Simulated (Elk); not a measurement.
**AgBr: what the settings do to the optical spectrum**

Aim: to see which settings the spectrum of AgBr depends on, and what each costs. The cell comes from an older database entry, whose edges can differ from later determinations, mostly by under a per cent.

Method: DFT, PBE, all-electron APW+lo, Dirac cores, scalar-relativistic bands, independent-particle optical response without local fields, in Elk 11.2.3 (patched build).

The database entry behind the starting cell differs from later determinations by our own check (about 0.6 % short of the room-temperature cell), so it need not match the best structure at ambient conditions.

### 1. The starting structure

Symmetry: Fm-3m, No. 225, cubic system. The conventional cell has a = 5.740 Å, b = 5.740 Å, c = 5.740 Å, α = 90.00°, β = 90.00°, γ = 90.00°. Ag has 6 Br at 2.87 Å nearest. Nearest to Br lie 6 Ag at 2.87 Å. Farther neighbours and most contacts between anions are not listed.

### 2. Ground state

First the ground state: is it a metal or has it a gap?

This step: DFT, PBE, all-electron APW+lo, Dirac cores, scalar-relativistic bands, ground state (Elk 11.2.3 (patched build)).

elk.in reads:

```
tasks
  0
  120

xctype
  20

nempty
  14

lorbcnd
  .true.

rgkmax
  7.0

swidth
  0.0018375

maxscl
  100

epsengy
  1e-05

sppath
  './'

avec
  0.000000000000 5.423797436595 5.423797436595
  5.423797436595 0.000000000000 5.423797436595
  5.423797436595 5.423797436595 0.000000000000

atoms
  2
  'Ag.in'
  1
  0.000000000000 0.000000000000 0.000000000000   0.000 0.000 0.000
  'Br.in'
  1
  0.500000000000 0.500000000000 0.500000000000   0.000 0.000 0.000

ngridk
  10 10 10
```

Started as:

```console
> OMP_NUM_THREADS=4 elk
```

Numbers of over 12 decimals in the logs are rounded to 6 here.

The log of the run:

```text
┌─────────────────────────┐
│ Elk code version 11.2.3 │
└─────────────────────────┘

All units are atomic (Hartree, Bohr, etc.)

┌─────────────────────────────────────────────────┐
│ Ground-state run starting from atomic densities │
└─────────────────────────────────────────────────┘

Lattice vectors :
   0.000000000       5.423797437       5.423797437
   5.423797437       0.000000000       5.423797437
   5.423797437       5.423797437       0.000000000

Reciprocal lattice vectors :
 -0.5792238170      0.5792238170      0.5792238170
[...]
Charges :
 core                        :    46.00000000
 valence                     :    36.00000000
 interstitial                :    2.735797889
 muffin-tins (core leakage)
  species : 1 (Ag)
   atom 1                    :    45.79129256     ( -0.3322592619E-06)
  species : 2 (Br)
   atom 1                    :    33.47290955     (  0.2278959565E-04)
 total in muffin-tins        :    79.26420211
 total calculated charge     :    81.99969779
 total charge                :    82.00000000
 error                       :   0.3022116529E-03

┌──────────────────────────────┐
│ Self-consistent loop stopped │
└──────────────────────────────┘

Wrote STATE.OUT
[key lines of the parts left out:]
total energy                :     -7923.9663347227
```

It took 10 s on 4 threads of Arm Neoverse V2, shared host; peak memory 0.11 GiB.

Read-outs, printed or worked out from the files:

| Property | Result |
| --- | --- |
| total energy | -7924 Ha |
| Fermi energy | 3.694 eV |
| DOS at the Fermi level | 7.39e-4 states/eV/cell |
| gap on the k-mesh | 0.6355 eV |
| direct gap on the mesh | 2.585 eV |

There is a gap, 0.64 eV on this mesh (points off the mesh can give less), so no carriers' term is needed.

### 3. Independent particles

With the density converged, the vertical transitions are summed over the zone.

This step: DFT, PBE, all-electron APW+lo, Dirac cores, scalar-relativistic bands, independent-particle optical response without local fields (Elk 11.2.3 (patched build)).

Edit elk.in of step 2 so:

```diff
@@ -1,4 +1,6 @@
 tasks
-  0
-  120
+  121
+
+optcomp
+  1 1
 
@@ -17,9 +19,7 @@
 swidth
-  0.0018375
+  0.0036749
 
-maxscl
-  100
-
-epsengy
-  1e-05
+wplot
+  400 100 0
+  0.0 0.80849
```

Started as:

```console
> OMP_NUM_THREADS=4 elk
```

The log of the run:

```text
┌─────────────────────────────────┐
│ Elk code version 11.2.3 started │
└─────────────────────────────────┘

Info(readinput): the functional depends on the density's gradient
 muffin-tin radial points multiplied by    2.00000
 (not where nrmtscf is given)

┌────────────────────┐
│ Current task : 121 │
└────────────────────┘

Info(dielectric):
 dielectric tensor written to EPSILON_ij.OUT
 optical conductivity written to SIGMA_ij.OUT
 for components
  i = 1, j = 1

┌──────────────────┐
│ Elk code stopped │
└──────────────────┘
```

The job ended after 1.8 s (4 threads; peak memory 0.04 GiB; 7.4 s of CPU time).

Numbers from this step:

| Quantity | Value |
| --- | --- |
| electronic dielectric constant ε∞, mean over x, y and z (by symmetry where fewer were run) | 6.329 |
| main peak of Im epsilon, first axis | 4.372 eV |

Values under the direct gap are tails of Lorentzian lines. Im ε, E ∥ x against photon energy; read off at these points:

| photon energy (eV) | Im ε, E ∥ x |
| --- | --- |
| 0.00 | 0 |
| 0.50 | 0.0218 |
| 1.00 | 0.0479 |
| 1.50 | 0.0872 |
| 2.00 | 0.168 |
| 2.50 | 0.701 |
| 3.00 | 2.43 |
| 3.50 | 4.66 |
| 4.00 | 9.78 |
| 4.35 | 13.1 |
| 4.50 | 10.2 |
| 4.73 | 11.1 |
| 5.00 | 6.27 |
| 5.50 | 4.82 |
| 5.61 | 5.50 |
| 6.00 | 3.97 |
| 6.27 | 5.71 |
| 6.50 | 3.49 |
| 7.00 | 3.68 |
| 7.50 | 5.17 |
| 8.00 | 4.60 |
| 8.50 | 4.21 |
| 9.00 | 3.68 |
| 9.50 | 3.91 |
| 10.00 | 3.65 |
| 10.50 | 3.70 |
| 11.00 | 3.08 |
| 11.50 | 2.57 |
| 12.00 | 2.36 |
| 12.50 | 1.45 |
| 13.00 | 1.12 |
| 13.50 | 0.992 |
| 14.00 | 0.916 |
| 14.50 | 1.06 |
| 15.00 | 1.13 |
| 15.50 | 1.13 |
| 16.00 | 1.03 |
| 16.50 | 1.09 |
| 17.00 | 0.833 |
| 17.50 | 0.999 |
| 18.00 | 1.09 |
| 18.50 | 0.944 |
| 19.00 | 0.914 |
| 19.50 | 0.849 |
| 20.00 | 0.813 |
| 20.50 | 0.605 |
| 21.00 | 0.617 |
| 21.50 | 0.434 |

### 4. RPA with local fields

The induced potential is part of this response.

This step: DFT, PBE, all-electron APW+lo, Dirac cores, scalar-relativistic bands, RPA, optical limit (Elk 11.2.3 (patched build)).

Edit elk.in of step 3 so:

```diff
@@ -1,3 +1,9 @@
 tasks
-  121
+  320
+
+fxctype
+  1
+
+gmaxrf
+  2.2
```

Started as:

```console
> OMP_NUM_THREADS=4 elk
```

The log of the run:

```text
┌─────────────────────────────────┐
│ Elk code version 11.2.3 started │
└─────────────────────────────────┘

Info(readinput): the functional depends on the density's gradient
 muffin-tin radial points multiplied by    2.00000
 (not where nrmtscf is given)

┌────────────────────┐
│ Current task : 320 │
└────────────────────┘

Info(tddftlr):
 Dielectric tensor written to EPSILON_TDDFT_ij.OUT
 Inverse written to EPSINV_TDDFT_ij.OUT
 Macroscopic part written to EPSM_TDDFT_ij.OUT
 for components
  i = 1, j = 1

 Faraday angle parameters Δδ and Δβ written to FARADAY.OUT
 MOKE Kerr angle written to KERR_TDDFT.OUT
 Magnetic linear dichroism (MLD) spectrum written to MLD.OUT

 Note that the q-vector is zero and therefore the head of the
 tensor is a 3 × 3 matrix and the wings are 3 × ngrf matrices

┌──────────────────┐
│ Elk code stopped │
└──────────────────┘
```

Elapsed: 7 min, on 4 threads; peak memory 0.11 GiB.

Numbers from this step:

| Quantity | Value |
| --- | --- |
| electronic dielectric constant ε∞, mean over x, y and z (by symmetry where fewer were run) | 5.888 |
| main peak of Im epsilon, first axis | 4.379 eV |

The runs together. Table of Im ε by photon energy; read off at these points:

| photon energy (eV) | base run | RPA with local fields |
| --- | --- | --- |
| 0.00 | 0 | - |
| 0.50 | 0.0218 | 0.0207 |
| 1.00 | 0.0479 | 0.0456 |
| 1.50 | 0.0872 | 0.0833 |
| 2.00 | 0.168 | 0.161 |
| 2.50 | 0.701 | 0.684 |
| 3.00 | 2.43 | 2.41 |
| 3.50 | 4.66 | 4.60 |
| 4.00 | 9.78 | 9.44 |
| 4.35 | 13.1 | 12.3 |
| 4.40 | 13.1 | 12.5 |
| 4.50 | 10.2 | 9.89 |
| 4.73 | 11.1 | 10.5 |
| 5.00 | 6.27 | 6.21 |
| 5.50 | 4.82 | 4.60 |
| 5.61 | 5.50 | 5.16 |
| 6.00 | 3.97 | 3.61 |
| 6.27 | 5.71 | 4.96 |
| 6.50 | 3.49 | 3.17 |
| 7.00 | 3.68 | 3.05 |
| 7.50 | 5.17 | 4.30 |
| 8.00 | 4.60 | 3.88 |
| 8.50 | 4.21 | 3.29 |
| 9.00 | 3.68 | 2.80 |
| 9.50 | 3.91 | 2.91 |
| 10.00 | 3.65 | 2.66 |
| 10.50 | 3.70 | 3.13 |
| 11.00 | 3.08 | 2.16 |
| 11.50 | 2.57 | 2.16 |
| 12.00 | 2.36 | 2.01 |
| 12.50 | 1.45 | 1.75 |
| 13.00 | 1.12 | 1.35 |
| 13.50 | 0.992 | 0.944 |
| 14.00 | 0.916 | 0.880 |
| 14.50 | 1.06 | 0.916 |
| 15.00 | 1.13 | 0.936 |
| 15.50 | 1.13 | 0.885 |
| 16.00 | 1.03 | 0.930 |
| 16.50 | 1.09 | 0.780 |
| 17.00 | 0.833 | 0.649 |
| 17.50 | 0.999 | 0.683 |
| 18.00 | 1.09 | 0.871 |
| 18.50 | 0.944 | 0.611 |
| 19.00 | 0.914 | 0.751 |
| 19.50 | 0.849 | 0.757 |
| 20.00 | 0.813 | 0.906 |
| 20.50 | 0.605 | 0.693 |
| 21.00 | 0.617 | 0.828 |
| 21.50 | 0.434 | 0.544 |

ε∞ goes from 6.33 to 5.89 and the main peak hardly moves (4.372 to 4.379 eV), at 37 times the base run's time with the bands' step included (this step alone took 7 min, against 1.8 s).

### 5. ALDA kernel

The adiabatic LDA kernel adds short-range exchange and correlation to the response; in crystals it binds no excitons.

This step: DFT, PBE, all-electron APW+lo, Dirac cores, scalar-relativistic bands, linear-response TDDFT with the ALDA kernel, optical limit (Elk 11.2.3 (patched build)).

Edit elk.in of step 4 so:

```diff
@@ -4,3 +4,3 @@
 fxctype
-  1
+  3
```

Started as:

```console
> OMP_NUM_THREADS=4 elk
```

The log of the run:

```text
┌─────────────────────────────────┐
│ Elk code version 11.2.3 started │
└─────────────────────────────────┘

Info(readinput): the functional depends on the density's gradient
 muffin-tin radial points multiplied by    2.00000
 (not where nrmtscf is given)

┌────────────────────┐
│ Current task : 320 │
└────────────────────┘

Info(tddftlr):
 Dielectric tensor written to EPSILON_TDDFT_ij.OUT
 Inverse written to EPSINV_TDDFT_ij.OUT
 Macroscopic part written to EPSM_TDDFT_ij.OUT
 for components
  i = 1, j = 1

 Faraday angle parameters Δδ and Δβ written to FARADAY.OUT
 MOKE Kerr angle written to KERR_TDDFT.OUT
 Magnetic linear dichroism (MLD) spectrum written to MLD.OUT

 Note that the q-vector is zero and therefore the head of the
 tensor is a 3 × 3 matrix and the wings are 3 × ngrf matrices

┌──────────────────┐
│ Elk code stopped │
└──────────────────┘
```

The job ended after 6.9 min (4 threads; peak memory 0.1 GiB).

Read-outs, printed or worked out from the files:

- electronic dielectric constant ε∞, mean over x, y and z (by symmetry where fewer were run): 6.039
- main peak of Im epsilon, first axis: 4.375 eV

The runs together. The Im ε by photon energy; read off at these points:

| photon energy (eV) | RPA with local fields | ALDA kernel |
| --- | --- | --- |
| 0.50 | 0.0207 | 0.0215 |
| 1.00 | 0.0456 | 0.0474 |
| 1.50 | 0.0833 | 0.0868 |
| 2.00 | 0.161 | 0.169 |
| 2.50 | 0.684 | 0.723 |
| 3.00 | 2.41 | 2.54 |
| 3.50 | 4.60 | 4.90 |
| 4.00 | 9.44 | 9.81 |
| 4.40 | 12.5 | 12.7 |
| 4.50 | 9.89 | 9.98 |
| 4.73 | 10.5 | 10.6 |
| 5.00 | 6.21 | 6.15 |
| 5.50 | 4.60 | 4.62 |
| 6.00 | 3.61 | 3.63 |
| 6.33 | 4.95 | 5.04 |
| 6.50 | 3.17 | 3.24 |
| 7.00 | 3.05 | 3.14 |
| 7.50 | 4.30 | 4.42 |
| 7.87 | 4.52 | 4.66 |
| 8.00 | 3.88 | 3.97 |
| 8.50 | 3.29 | 3.44 |
| 9.00 | 2.80 | 3.03 |
| 9.50 | 2.91 | 3.26 |
| 10.00 | 2.66 | 3.05 |
| 10.50 | 3.13 | 3.27 |
| 11.00 | 2.16 | 2.33 |
| 11.50 | 2.16 | 2.23 |
| 12.00 | 2.01 | 2.10 |
| 12.50 | 1.75 | 1.65 |
| 13.00 | 1.35 | 1.29 |
| 13.50 | 0.944 | 0.940 |
| 14.00 | 0.880 | 0.888 |
| 14.50 | 0.916 | 0.946 |
| 15.00 | 0.936 | 0.968 |
| 15.50 | 0.885 | 0.943 |
| 16.00 | 0.930 | 0.950 |
| 16.50 | 0.780 | 0.840 |
| 17.00 | 0.649 | 0.683 |
| 17.50 | 0.683 | 0.744 |
| 18.00 | 0.871 | 0.915 |
| 18.50 | 0.611 | 0.693 |
| 19.00 | 0.751 | 0.838 |
| 19.50 | 0.757 | 0.866 |
| 20.00 | 0.906 | 0.888 |
| 20.50 | 0.693 | 0.683 |
| 21.00 | 0.828 | 0.759 |
| 21.50 | 0.544 | 0.527 |

Against “RPA with local fields”: ε∞ goes from 5.89 to 6.04 and the main peak stays at 4.38 eV, at about the same cost with the bands' step included (this step alone took 6.9 min, against 7 min).

### 6. Runs side by side

Times include the step that made the bands; memory is that of the last step alone.

Times are for 4 threads of Arm Neoverse V2, shared host. Results by setting:

| no. | run | electronic dielectric constant ε∞, mean over x, y and z (by symmetry where fewer were run) | main peak of Im epsilon, first axis (eV) | time | memory (GiB) |
| --- | --- | --- | --- | --- | --- |
| 1 | independent particles | 6.329 | 4.372 | 12 s | 0.04 |
| 2 | RPA with local fields | 5.888 | 4.379 | 7.2 min | 0.11 |
| 3 | ALDA kernel | 6.039 | 4.375 | 7 min | 0.1 |

### 7. Summary of results

| Property | Result |
| --- | --- |
| electronic dielectric constant ε∞, mean over x, y and z (by symmetry where fewer were run) (independent particles) | 6.33 |
| main peak of Im epsilon, first axis | 4.37 eV |

What this shows: ε∞ moves most in “RPA with local fields” (-7 %) and “ALDA kernel, local fields included” (-5 %). On the mesh the gap is 0.64 eV and the least direct gap 2.58 eV, so on this mesh the band edges lie at different points. Across the runs of step 6 the electronic dielectric constant ε∞, mean over x, y and z (by symmetry where fewer were run) runs from 5.89 (RPA with local fields) to 6.33 (independent particles), while the wall time spans a factor of 37. In the base spectrum excitons and phonon-assisted transitions are missing, and so are local fields; PBE gaps are as a rule too small, which pulls the onset down and ε∞ up. The sum runs over mesh points, so small or evenly spaced maxima can still be ripples of the mesh.

[Machine, clock and banner lines and Python warnings are left out of the logs.]

[Logs are printed without paths, hosts, clocks, repeated set-up lines and the standing remarks that a program may print on its own settings, such as how far it seeks lower states.]

[Hosts, paths, dates, database ids (printed as entryN), source tags and the programs' standing remarks are cut or masked in the printed files.]
